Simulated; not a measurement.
System: WS2 (Tungstenite), space group P6_3/mmc.

The structure is hexagonal, space group P6_3/mmc (No. 194). Conventional cell: a = 3.115 Å, b = 3.115 Å, c = 12.245 Å, α = 90.00°, β = 90.00°, γ = 120.00°. Nearest to W lie 6 S at 2.36 Å. Nearest to S lie 3 W at 2.36 Å. Farther neighbours and most contacts between anions are not listed.

```xyz
6
Lattice="3.1151 0.0000 0.0000 -1.5575 2.6977 0.0000 0.0000 0.0000 12.2448" Properties=species:S:1:pos:R:3 pbc="T T T"
W     1.5575    0.8992    9.1836
W     0.0000    1.7985    3.0612
S     1.5575    0.8992    4.5918
S     0.0000    1.7985   10.7142
S     1.5575    0.8992    1.5306
S     0.0000    1.7985    7.6530
```

Method: DFT, PBE, plane-wave PAW, default files, scalar-relativistic, independent-particle optical response without local fields. Settings: response mesh 9×9×2, line width 0.1 eV, cutoff 420 eV, fixed occupations. The atoms keep their fractional positions in the strained cell; they aren't relaxed. Excitons and phonon-assisted transitions are missing, and so are local fields; PBE gaps are as a rule too small, which pulls the onset down and ε∞ up.

The database entry behind the starting cell differs from later determinations by our own check (an axis about 1.4 % long against later determinations), so it need not match the best structure at ambient conditions.

Question: Give the Im ε against photon energy at this level of theory.

Light drives vertical transitions, so the absorption sets in only above the least direct gap, 1.87 eV, apart from the broadening. The most distinct maxima of the Im ε (E ∥ x or y) lie at 2.90 and 4.90 eV, the highest at 2.9 eV. It passes 3 % of its top at 1.85 eV.

The Im ε by photon energy; read off at these points:

```
photon energy (eV)  E ∥ x or y    E ∥ z
              1.50           0        0
              2.00        4.25  0.00130
              2.50        8.85   0.0695
              2.90        23.1     4.96
              3.00        22.1     4.65
              3.50        18.1     4.17
              4.00        14.4     3.81
              4.50        14.7     4.55
              4.90        16.5     5.52
              5.00        15.5     5.63
              5.50        11.6     12.2
              6.00        10.1     12.9
              6.50        10.4     20.7
              7.00        8.23     9.65
              7.50        6.39     7.19
              8.00        5.57     6.40
              8.50        3.76     8.94
              9.00        5.08     14.4
              9.50        4.18     11.0
             10.00        5.14     9.59
             10.20        5.98     8.77
             10.50        5.07     5.67
             11.00        3.96     4.78
             11.50        5.36     4.24
             12.00        3.90     3.40
             12.50        2.73     2.49
             13.00        2.73      2.1
             13.50        2.57     1.73
             14.00        2.29     1.59
```

Measured cost: 55 s on 4 threads of Arm Neoverse V1, shared host (SCF and optical response, PBE, WS2, 6 atoms, k-mesh 9×9×2, cutoff 420 eV, dense mesh 9×9×2).

[Logs are printed without paths, hosts, clocks, repeated set-up lines and the standing remarks that a program may print on its own settings, such as how far it seeks lower states.]

[Hosts, paths, dates, database ids (printed as entryN), source tags and the programs' standing remarks are cut or masked in the printed files.]
